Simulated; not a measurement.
# V_P (−1) in a 54-atom cell of BP (F-43m)

One charge state (−1) of a vacancy in BP (F-43m), run in a cell of 54 host atoms with 1 P taken out.

Calculated with an electronic-structure code; plane-wave PAW DFT, r2SCAN; relaxation and single points of a defect supercell at fixed charge in a uniform background.

## (1) Set-up

The cell holds 53 atoms: 27 B and 26 P. Cell: a = 9.912 Å, b = 9.912 Å, c = 9.912 Å, α = 60.0°, β = 60.0°, γ = 60.0°. It derives from BP (space group F-43m). Nearest the centre at fractional (0.250, 0.583, 0.583): B34 at 2.02 Å, B16 at 2.02 Å, B28 at 2.02 Å, B32 at 2.02 Å, P15 at 3.30 Å, P11 at 3.30 Å, P27 at 3.30 Å, P21 at 3.30 Å. The cell carries charge −1.

Screening for the image-charge correction: ε∞ = 9.31, ε0 = 9.42, computed on the host (DFPT, PBEsol, on the r2SCAN cell), and a cell off the functional's own equilibrium shifts the ionic part.

The relaxed host is scaled by +3.0 % along all axes; the dielectric constants are those of the unstrained host.

The cell's shortest repeat is 9.9 Å.

## (2) Geometry, r2SCAN

Random displacements of about 0.05 Å break the site symmetry at the start, so that the relaxation can reach a distorted minimum if there is one. Forces are taken on a 2×2×2 shifted mesh. The cell holds 1 electron more than the neutral one, with a uniform background that keeps it neutral on the whole.

qm1.relax/input.yaml

```yaml
crystal:
  lattice:
    - [0.0, 7.00869291, 7.00869291]
    - [7.00869291, 0.0, 7.00869291]
    - [7.00869291, 7.00869291, 0.0]
  atoms:
    - { symbol: B, position: [0.0, 0.0, 0.0] }
    - { symbol: P, position: [0.25, 0.25, 0.25] }
    - { symbol: B, position: [0.0, 0.0, 0.33333333] }
    - { symbol: P, position: [0.25, 0.25, 0.58333333] }
    - { symbol: B, position: [0.0, 0.0, 0.66666667] }
    - { symbol: P, position: [0.25, 0.25, 0.91666667] }
    - { symbol: B, position: [0.0, 0.33333333, 0.0] }
    - { symbol: P, position: [0.25, 0.58333333, 0.25] }
    - { symbol: B, position: [0.0, 0.33333333, 0.33333333] }
    - { symbol: B, position: [0.0, 0.33333333, 0.66666667] }
    - { symbol: P, position: [0.25, 0.58333333, 0.91666667] }
    - { symbol: B, position: [0.0, 0.66666667, 0.0] }
    - { symbol: P, position: [0.25, 0.91666667, 0.25] }
    - { symbol: B, position: [0.0, 0.66666667, 0.33333333] }
    - { symbol: P, position: [0.25, 0.91666667, 0.58333333] }
    - { symbol: B, position: [0.0, 0.66666667, 0.66666667] }
    - { symbol: P, position: [0.25, 0.91666667, 0.91666667] }
    - { symbol: B, position: [0.33333333, 0.0, 0.0] }
    - { symbol: P, position: [0.58333333, 0.25, 0.25] }
    - { symbol: B, position: [0.33333333, 0.0, 0.33333333] }
    - { symbol: P, position: [0.58333333, 0.25, 0.58333333] }
    - { symbol: B, position: [0.33333333, 0.0, 0.66666667] }
    - { symbol: P, position: [0.58333333, 0.25, 0.91666667] }
    - { symbol: B, position: [0.33333333, 0.33333333, 0.0] }
    - { symbol: P, position: [0.58333333, 0.58333333, 0.25] }
    - { symbol: B, position: [0.33333333, 0.33333333, 0.33333333] }
    - { symbol: P, position: [0.58333333, 0.58333333, 0.58333333] }
    - { symbol: B, position: [0.33333333, 0.33333333, 0.66666667] }
    - { symbol: P, position: [0.58333333, 0.58333333, 0.91666667] }
    - { symbol: B, position: [0.33333333, 0.66666667, 0.0] }
    - { symbol: P, position: [0.58333333, 0.91666667, 0.25] }
    - { symbol: B, position: [0.33333333, 0.66666667, 0.33333333] }
    - { symbol: P, position: [0.58333333, 0.91666667, 0.58333333] }
    - { symbol: B, position: [0.33333333, 0.66666667, 0.66666667] }
    - { symbol: P, position: [0.58333333, 0.91666667, 0.91666667] }
    - { symbol: B, position: [0.66666667, 0.0, 0.0] }
    - { symbol: P, position: [0.91666667, 0.25, 0.25] }
    - { symbol: B, position: [0.66666667, 0.0, 0.33333333] }
    - { symbol: P, position: [0.91666667, 0.25, 0.58333333] }
    - { symbol: B, position: [0.66666667, 0.0, 0.66666667] }
    - { symbol: P, position: [0.91666667, 0.25, 0.91666667] }
    - { symbol: B, position: [0.66666667, 0.33333333, 0.0] }
    - { symbol: P, position: [0.91666667, 0.58333333, 0.25] }
    - { symbol: B, position: [0.66666667, 0.33333333, 0.33333333] }
    - { symbol: P, position: [0.91666667, 0.58333333, 0.58333333] }
    - { symbol: B, position: [0.66666667, 0.33333333, 0.66666667] }
    - { symbol: P, position: [0.91666667, 0.58333333, 0.91666667] }
    - { symbol: B, position: [0.66666667, 0.66666667, 0.0] }
    - { symbol: P, position: [0.91666667, 0.91666667, 0.25] }
    - { symbol: B, position: [0.66666667, 0.66666667, 0.33333333] }
    - { symbol: P, position: [0.91666667, 0.91666667, 0.58333333] }
    - { symbol: B, position: [0.66666667, 0.66666667, 0.66666667] }
    - { symbol: P, position: [0.91666667, 0.91666667, 0.91666667] }
  host:
    repeats: [3, 3, 3]
    atoms:
      - { symbol: B, position: [0.0, 0.0, 0.0] }
      - { symbol: P, position: [0.75, 0.75, 0.75] }
total_charge: -1
basis:
  ecutwfc: 500
  xc_grid: 2
hamiltonian:
  xc: r2scan
  pseudopotentials: { kind: paw, paw: { folder: soft_1 } }
kpoints:
  mp_grid: { grid: [2, 2, 2], shift: [0.5, 0.5, 0.5] }
scf:
  occupations: { method: fixed }
  max_iter: 80
output:
  forces: true
  charged_corrections:
    epsilon: 9.31
    static_epsilon: 9.42
    defect_position: [0.25, 0.583333, 0.583333]
relax:
  f_tol: 0.02
  max_steps: 80
  random_displacement: { amplitude: 0.05, seed: 9826 }
checkpoint:
  write: "../qm1.relax.run"
  compress: false
  write_wavefunctions: true
  write_every: 100000
```

Started as:

```
dft run input.yaml --threads 4 --pin off --max-ram 7536MiB --backend cpu --events-out ev --progress --plain --runs-dir out
```

Numbers of over 12 decimals in the logs are rounded to 6 here.

Log:

```text
[... repeated set-up lines and file paths are left out, and long positions are rounded to six places ...]
Engine: dft, aarch64-unknown-linux-gnu
Pseudopotentials: kind: paw
Pseudopotential: B, paw, valence charge 3, recommended cutoff 500 eV (meta_gga), soft_1/B.paw
Pseudopotential: P, paw, valence charge 5, recommended cutoff 500 eV (meta_gga), soft_1/P.paw
Functional definition: r2SCAN
  parameter k0 = 0.174
  parameter k1 = 0.065
  parameter a1 = 4.9479
  exchange = r2scan_x(k0 = k0, k1 = k1, a1 = a1)
  correlation = r2scan_c
Crystal: 53 atoms, lattice volume = 688.559 Å³
Basis set: ecut = 500 eV, 17477 PW (Γ), exchange–correlation on 150×150×150 points (8 copies of the dense FFT grid, shifted against one another)
Bands: 159, of which v1, the nominal top of the filled ones, is band 106 counted from 1 (105 counted from 0)
Symmetry: 1 space group operations
k-points: 4 of 8 (time reversal used)
Non-local potential: B, projectors of the file, l = 0: 2, l = 1: 2, l = 2: 1
Non-local potential: P, projectors of the file, l = 0: 2, l = 1: 2, l = 2: 1
PAW form: soft (Blöchl's): semilocal exchange-correlation on the pseudo side does not see the compensation charge
PAW frozen core: B, regenerated for the run's functional (the file was generated under x = pbe(κ = 0.804, μ = 0.219515), c = pbe(β = 0.066725))
PAW frozen core: P, regenerated for the run's functional (the file was generated under x = pbe(κ = 0.804, μ = 0.219515), c = pbe(β = 0.066725))
PAW one-centre angular grid: B, 302 points (default); XC on 223 of its mesh's 2233 points in the sphere
PAW one-centre angular grid: P, 302 points (default); XC on 160 Gauss nodes
Initial density: superposition of atomic densities (chi_scale 0.1, normalization cell, long waves kept (reshape's long-wave potential 0.02 eV rms))
Initial wavefunctions: pseudopotential atomic-orbital guess
Functional: x = r2scan, c = r2scan; τ floored in thin density (d = 2e-4 eV/Å³)
SCF iter   1: F=—  HF=-23979.339121 eV  |F-HF|=—  |Δ(HF+E_count)|=         —  Δρ=7.25e-2  dr2=3.90e1  dr2_τ=4.25e0  ethr=3.10e-3  ⟨swp⟩=5.2  Hψ=2371  notcnv=0  defer=201
preconditioner: auto → Resta (q_TF=auto, 2.242 Å⁻¹)  ε∞=4.5  [insulator: Δε(μ)=0.183 eV  Ē_g=10.967 eV  n_scr=136 (ndim 8)  ℏωp=20.6 eV  f_vac=0.000  ε∞_Penn≈4.5]
SCF iter   2: F=—  HF=-23972.714789 eV  |F-HF|=—  |Δ(HF+E_count)|=    6.62e0  Δρ=3.65e-2  dr2=8.41e0  dr2_τ=1.83e-1  ethr=3.10e-3  ⟨swp⟩=2.8  Hψ=1112  notcnv=0  defer=202
SCF iter   3: F=—  HF=-23972.161284 eV  |F-HF|=—  |Δ(HF+E_count)|=   5.54e-1  Δρ=7.98e-3  dr2=4.86e-1  dr2_τ=1.60e-2  ethr=3.10e-3  ⟨swp⟩=3.0  Hψ=882  notcnv=0  defer=198
SCF iter   4: F=—  HF=-23972.188842 eV  |F-HF|=—  |Δ(HF+E_count)|=   2.76e-2  Δρ=2.11e-3  dr2=7.00e-2  dr2_τ=2.66e-3  ethr=2.29e-4  ⟨swp⟩=3.8  Hψ=901  notcnv=0  defer=204
SCF iter   5: F=—  HF=-23972.183843 eV  |F-HF|=—  |Δ(HF+E_count)|=   5.00e-3  Δρ=8.68e-4  dr2=5.40e-3  dr2_τ=2.64e-4  ethr=3.30e-5  ⟨swp⟩=3.0  Hψ=714  notcnv=0  defer=204
SCF iter   6: F=—  HF=-23972.185321 eV  |F-HF|=—  |Δ(HF+E_count)|=   1.48e-3  Δρ=2.09e-4  dr2=5.34e-4  dr2_τ=2.05e-5  ethr=2.55e-6  ⟨swp⟩=2.0  Hψ=917  notcnv=0  defer=204
SCF iter   7: F=—  HF=-23972.185408 eV  |F-HF|=—  |Δ(HF+E_count)|=   8.74e-5  Δρ=7.45e-5  dr2=7.76e-5  dr2_τ=2.36e-6  ethr=2.52e-7  ⟨swp⟩=3.0  Hψ=741  notcnv=0  defer=204
SCF iter   8: F=-23972.185422 eV  HF=-23972.185419 eV  |F-HF|=2.95e-6  |Δ(HF+E_count)|=   1.10e-5  Δρ=2.37e-5  dr2=5.80e-6  dr2_τ=1.84e-7  ethr=4.72e-9  ⟨swp⟩=4.0  Hψ=2462  notcnv=0
SCF 1 converged in 8 iterations: F = -23972.185422 eV  dr2 = 5.80e-6
  greatest PAW one-centre occupation: 0.761 electrons in one spin orbital (limit 2), on the P atom at site 28 (counted from 0), in its partial waves of l = 0
relax step   1: F+E_penalty+E_count = -23972.18542196 eV  Δ(F+E_penalty+E_count) = +0.000e0 eV  max|allowed force component| = 1.711e0 eV/Å  Δτ_max = 0.0000 Å  (8 SCF iters, dr2 threshold 1.00e-5 eV, accepted)
[... the SCF cycles and remarks between the steps are left out from here to the last step ...]
relax step   2: F+E_penalty+E_count = -23973.63396892 eV  Δ(F+E_penalty+E_count) = -1.449e0 eV  max|allowed force component| = 9.846e-1 eV/Å  Δτ_max = 0.1765 Å  (6 SCF iters, dr2 threshold 1.00e-4 eV, accepted)
relax step   3: F+E_penalty+E_count = -23974.09494838 eV  Δ(F+E_penalty+E_count) = -4.610e-1 eV  max|allowed force component| = 4.023e-1 eV/Å  Δτ_max = 0.2000 Å  (6 SCF iters, dr2 threshold 6.06e-5 eV, accepted)
relax step   4: F+E_penalty+E_count = -23974.20852858 eV  Δ(F+E_penalty+E_count) = -1.136e-1 eV  max|allowed force component| = 8.396e-2 eV/Å  Δτ_max = 0.0951 Å  (5 SCF iters, dr2 threshold 2.70e-5 eV, accepted)
relax step   5: F+E_penalty+E_count = -23974.19122552 eV  Δ(F+E_penalty+E_count) = +1.730e-2 eV  max|allowed force component| = 1.580e-1 eV/Å  Δτ_max = 0.0568 Å  (7 SCF iters, dr2 threshold 4.41e-7 eV, rejected (line search))
SCF iter   1: F=—  HF=-23974.209795 eV  |F-HF|=—  |Δ(HF+E_count)|=         —  Δρ=1.70e-3  dr2=2.38e-2  dr2_τ=1.14e-2  ethr=1.17e-4  ⟨swp⟩=6.5  Hψ=1303  notcnv=0  defer=204
SCF iter   2: F=—  HF=-23974.212077 eV  |F-HF|=—  |Δ(HF+E_count)|=   2.28e-3  Δρ=8.71e-4  dr2=5.26e-3  dr2_τ=3.24e-5  ethr=1.12e-5  ⟨swp⟩=3.0  Hψ=794  notcnv=0  defer=204
SCF iter   3: F=—  HF=-23974.211155 eV  |F-HF|=—  |Δ(HF+E_count)|=   9.21e-4  Δρ=1.68e-4  dr2=5.27e-4  dr2_τ=2.46e-5  ethr=2.48e-6  ⟨swp⟩=3.0  Hψ=790  notcnv=0  defer=204
SCF iter   4: F=—  HF=-23974.211129 eV  |F-HF|=—  |Δ(HF+E_count)|=   2.64e-5  Δρ=6.64e-5  dr2=2.76e-5  dr2_τ=1.01e-6  ethr=2.49e-7  ⟨swp⟩=3.0  Hψ=694  notcnv=0  defer=204
SCF iter   5: F=—  HF=-23974.210949 eV  |F-HF|=—  |Δ(HF+E_count)|=   1.80e-4  Δρ=2.23e-5  dr2=4.04e-6  dr2_τ=9.31e-8  ethr=1.30e-8  ⟨swp⟩=3.0  Hψ=841  notcnv=0  defer=204
SCF iter   6: F=—  HF=-23974.210952 eV  |F-HF|=—  |Δ(HF+E_count)|=   2.96e-6  Δρ=9.23e-6  dr2=1.42e-6  dr2_τ=4.78e-8  ethr=1.90e-9  ⟨swp⟩=2.8  Hψ=816  notcnv=0  defer=204
SCF iter   7: F=—  HF=-23974.210952 eV  |F-HF|=—  |Δ(HF+E_count)|=   3.99e-8  Δρ=2.70e-6  dr2=1.15e-7  dr2_τ=3.74e-9  ethr=6.68e-10  ⟨swp⟩=2.8  Hψ=793  notcnv=0  defer=204
SCF iter   8: F=-23974.210952 eV  HF=-23974.210952 eV  |F-HF|=1.14e-9  |Δ(HF+E_count)|=   2.39e-8  Δρ=8.36e-7  dr2=1.14e-8  dr2_τ=4.03e-10  ethr=4.72e-11  ⟨swp⟩=5.0  Hψ=1817  notcnv=0
SCF 6 converged in 8 iterations: F = -23974.210952 eV  dr2 = 1.14e-8
relax step   6: F+E_penalty+E_count = -23974.21095239 eV  Δ(F+E_penalty+E_count) = -2.424e-3 eV  max|allowed force component| = 1.808e-2 eV/Å  Δτ_max = 0.0178 Å  (8 SCF iters, accepted)
NSCF: frozen V_eff on 4 k-points
the band table was solved once a step of the walk had ended and its energy, with any forces and stress, was formed, with the checks that follow a solve (4025 applications of the Hamiltonian). They found nothing against the state; [...]
iter 1 solved again at ethr=5.38e-12 eV; its pass at ethr=3.10e-3 eV (dr2=1.14e-8 eV) is discarded
SCF iter   1: F=—  HF=-23974.210952 eV  |F-HF|=—  |Δ(HF+E_count)|=         —  Δρ=8.36e-7  dr2=1.14e-8  dr2_τ=4.03e-10  ethr=5.38e-12  ⟨swp⟩=1.0  Hψ=1768  notcnv=0
SCF iter   2: F=-23974.210952 eV  HF=-23974.210952 eV  |F-HF|=1.99e-9  |Δ(HF+E_count)|=   1.59e-9  Δρ=5.04e-7  dr2=2.81e-9  dr2_τ=3.98e-11  ethr=5.38e-12  ⟨swp⟩=4.0  Hψ=1351  notcnv=0
SCF 7 converged in 2 iterations: F = -23974.210952 eV  dr2 = 2.81e-9
NSCF: frozen V_eff on 4 k-points
the band table was solved once a step of the walk had ended and its energy, with any forces and stress, was formed, with the checks that follow a solve (2467 applications of the Hamiltonian). They found nothing against the state; [...]
SCF converged after 2 iterations
Free energy (F): -23974.210952 eV
Harris-Foulkes:  -23974.210952 eV  (|F-HF|=1.99e-9)
Internal energy: -23974.210952 eV  (E = F + TS)
E sigma→0 (E₀):  -23974.210952 eV
Fermi energy:    9.170197 eV
--- Per-component energies (eV) ---
  E_band       = 261.816021
  E_kinetic    = 3083.012433
  E_local      = -2036.770960  (includes V_loc(G=0)·N_el)
  E_nonlocal   = 1014.457149
  E_hartree    = 582.706979
  E_xc         = -2637.750475
  E_vxc        = -2829.358979  (∫ρ·V_xc dr)
  E_paw        = -16861.055381  (= ΣΔE_a)
  E_vpaw       = -264.175004  (= ΣTr[D̂ρ^β])
  E_aug_tail   = 0.000005  (compensation charges beyond the density's cutoff)
  E_vtau       = 129.237177  (kinetic-family band-sum trace: ∫τ·v_τ [+ j·A + Jᵃ·Aᵃ] dr)
  E_ewald      = -7115.950865
  E_core_change = -2.859838  (= ΣΔE_core)
  E_smearing   = -0.000000  (= −TS)
  E_closure    = 0.000000  (closes the sum)
  E_deformation_potential = -14.514535  (in the stress; not in F)
  Σ components = -23974.210952   (vs F -23974.210952, Δ=0.00e0)
--- Forces (eV/Å), atoms counted from 1 ---
  atom   1  B      0.00733007     0.00192302     0.00037635
  atom   2  P      0.00334582     0.00184887     0.01282936
  [... 5 atoms left out ...]
  atom   8  P      0.00264976     0.00830991    -0.00327393
  [... 4 atoms left out ...]
  atom  13  P     -0.00413858     0.00744433    -0.01343909
  [... 1 atom left out ...]
  atom  15  P      0.00558474     0.00594503     0.00083905
  atom  16  B     -0.00115665     0.00311925     0.00171843
  [... 8 atoms left out ...]
  atom  25  P      0.00173888    -0.00801005    -0.01805641
  [... 2 atoms left out ...]
  atom  28  B      0.00356732     0.00219644     0.00197137
  [... 3 atoms left out ...]
  atom  32  B      0.00107640     0.00030733     0.00354414
  [... 1 atom left out ...]
  atom  34  B     -0.00172931     0.00356609     0.00447646
  [... 10 atoms left out ...]
  atom  45  P     -0.00349155    -0.00422218    -0.00438236
  [... 5 atoms left out ...]
  atom  51  P     -0.00075892    -0.00284947    -0.00390264
  [... 2 atoms left out ...]
  max |Σ_I F_I| component: 2.95e-3 eV/Å
--- Charged-cell corrections in eV (Makov–Payne, q = -1.000 e, ε = 9.420) ---
  F (periodic)     = -23974.210952  (uncorrected; the corrections below are reported, never added to it)
  E_corr1          = +0.249994  (monopole, q²α_M/2εL)
  F Makov-Payne    = -23973.960958  (F + E_corr1; no measured alignment; for a localised charge, not one spread in a band: unchecked)
  no potential alignment in this run, which stands beside a crystal: run the host's input off dft write-host-input, and read the two finished runs by dft place-levels (neither reads a slab, a wire or a sheet, whose cell leaves a vacuum)
--- Band table (eV) ---
  k-point 0: bands = ["-7.6623", "-6.7186", "-6.1515", "-6.1506", [... 151 left out ...] "13.7721", "14.0603", "14.0608", "14.2549"]
  k-point 1: bands = ["-7.3538", "-7.0274", "-6.7084", "-6.4389", [... 151 left out ...] "13.7500", "13.7766", "13.8833", "13.9187"]
  [... further k-points left out ...]
--- Relaxed structure (6 steps of the walk, 5 accepted, 0 SCFs on fresh bases) ---
  F+E_penalty+E_count = -23974.21095239 eV   max|allowed force component| = 1.808e-2 eV/Å
  atoms:
    - { symbol: B, position: [-0.000473, 0.000644, 5.2139511920506836e-5] }
    - { symbol: P, position: [0.249738, 0.250282, 0.249808] }
    [... 5 atoms left out ...]
    - { symbol: P, position: [0.249981, 0.584351, 0.251876] }
    [... 4 atoms left out ...]
    - { symbol: P, position: [0.250284, 0.913871, 0.251858] }
    [... 1 atom left out ...]
    - { symbol: P, position: [0.250586, 0.914740, 0.584346] }
    - { symbol: B, position: [-0.026543, 0.675816, 0.675251] }
    [... 8 atoms left out ...]
    - { symbol: P, position: [0.579540, 0.584664, 0.251870] }
    [... 2 atoms left out ...]
    - { symbol: B, position: [0.341454, 0.307822, 0.675214] }
    [... 3 atoms left out ...]
    - { symbol: B, position: [0.341454, 0.675788, 0.307236] }
    [... 1 atom left out ...]
    - { symbol: B, position: [0.344173, 0.678577, 0.678029] }
    [... 10 atoms left out ...]
    - { symbol: P, position: [0.918214, 0.584354, 0.583742] }
    [... 5 atoms left out ...]
    - { symbol: P, position: [0.918193, 0.913809, 0.584036] }
    [... 2 atoms left out ...]
```

It took 3 min on 4 threads of Arm Neoverse V1, shared host; peak memory 3.1 GiB.

The steps of the relaxation:

```tsv
step	energy less that of the first step (eV)	largest force component (eV/Å)
1	0.0000	1.7106
2	-1.4485	0.9846
3	-1.9095	0.4023
4	-2.0231	0.0840
5	-2.0058	0.1580
6	-2.0255	0.0181
```

Relaxation step 5 was tried and not accepted.

The atoms that moved most (Å, from the sites as typed, ahead of the random displacement, the mean shift of all atoms taken out):

```tsv
atom	dx	dy	dz	length
B34	0.158	0.158	0.158	0.273
B16	0.119	-0.124	-0.124	0.212
B28	-0.124	0.119	-0.124	0.212
B32	-0.124	-0.124	0.119	0.212
P51	-0.020	0.018	-0.011	0.029
P21	0.018	-0.020	-0.011	0.029
P6	-0.011	-0.019	0.018	0.028
P13	-0.011	0.017	-0.019	0.028
```

The largest force component ends at 0.0181 eV/Å, within the tolerance of 0.02 eV/Å. The energy fell by 2.03 eV, counted from the randomly displaced start.

Neighbours of the ideal centre at the end:

```tsv
atom	distance (Å)
B28	2.230
B32	2.234
B16	2.238
B34	2.299
P21	3.272
P6	3.275
P25	3.276
P4	3.277
P47	3.280
P8	3.280
P13	3.281
P45	3.282
P51	3.282
P27	3.288
P11	3.291
P15	3.293
```

(Continued in part 2 of 2.)

[Logs are printed without paths, hosts, clocks, repeated set-up lines and the standing remarks that a program may print on its own settings, such as how far it seeks lower states.]

[Hosts, paths, dates, database ids (printed as entryN), source tags and the programs' standing remarks are cut or masked in the printed files.]

[A defect's name tells the site on which it was built; relaxed atoms can leave that site.]

[For some hosts the program warned that the k-mesh of the response run may be too coarse for force constants and the static dielectric constant; such warnings are not shown here.]
